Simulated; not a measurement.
## LaGe2Pt2 (P4/nmm): lattice stability ahead of a resistivity run: cost of one run

DFT PBEsol, scalar-relativistic, plane waves, PAW; PAW set soft_1. The cell holds 10 atoms.

File input.yaml:

```yaml
crystal:
  lattice:
    - [4.443867, 0.0, 0.0]
    - [0.0, 4.443867, 0.0]
    - [0.0, 0.0, 10.106451]
  atoms:
    - { symbol: La, position: [0.0, 0.5, 0.253579] }
    - { symbol: La, position: [0.5, 0.0, 0.746421] }
    - { symbol: Ge, position: [0.5, 0.5, 0.5] }
    - { symbol: Ge, position: [0.0, 0.0, 0.5] }
    - { symbol: Ge, position: [0.0, 0.5, 0.86862] }
    - { symbol: Ge, position: [0.5, 0.0, 0.13138] }
    - { symbol: Pt, position: [0.5, 0.5, 0.0] }
    - { symbol: Pt, position: [0.0, 0.0, 0.0] }
    - { symbol: Pt, position: [0.0, 0.5, 0.62227] }
    - { symbol: Pt, position: [0.5, 0.0, 0.37773] }
kpoints:
  mp_grid: { grid: [6, 6, 4] }
hamiltonian:
  xc: pbesol
  pseudopotentials: { kind: paw, paw: { folder: soft_1 }, xc_functional: pbe }
scf:
  occupations: { method: gaussian, width: 0.1 }
output:
  forces: true
  stress: true
  eigenvalues: true
relax:
  adjacent_minimum: "off"
  f_tol: 0.005
  max_steps: 80
  cell: { stress_tol: 0.05 }
```

Command:

```
$ dft run input.yaml --threads 8 --pin off --max-ram 20480MiB --backend cpu --events-out ev --progress --plain --runs-dir out
```

The cutoff in use is 420 eV. For reference, a run of the same kind (10 atoms, 20 k-points, 90 bands and 3,761 plane waves; 41 SCF cycles) took 21 s and 1.3 GiB on the same hardware.

What time and memory should one allow on 8 threads of Intel Xeon Platinum 8223CL at 3.00GHz (Skylake/Cascade Lake), shared host?

A cutoff of 420 eV is a sphere of radius 10.5 Å⁻¹, so a cell of 200 Å³ holds about V·G³/6π² = 3,900 plane waves. At two electrons a band, the 150 electrons need 75 bands, and 15 more are carried. Symmetry cuts the 6×6×4 mesh from 144 to 30 points. The run has 30 k-points, 90 bands and 3,761 plane waves. Taking the work of a cycle as k-points × spins × bands × plane waves, that is 1.5 times the reference, or 31 s at the reference's 41 cycles. The run needed 53 SCF cycles over 6 ionic steps, which makes it about 40 s. One copy of the wavefunctions takes 0.15 GiB at 16 bytes a coefficient, against 0.1 GiB in the reference; grids, projectors and work arrays come on top. Measured: about 36 s, with a peak of 1.4 GiB. The estimate holds within 25 %.

[Logs are printed without paths, hosts, clocks, repeated set-up lines and the standing remarks that a program may print on its own settings, such as how far it seeks lower states.]

[Hosts, paths, dates, database ids (printed as entryN), source tags and the programs' standing remarks are cut or masked in the printed files.]
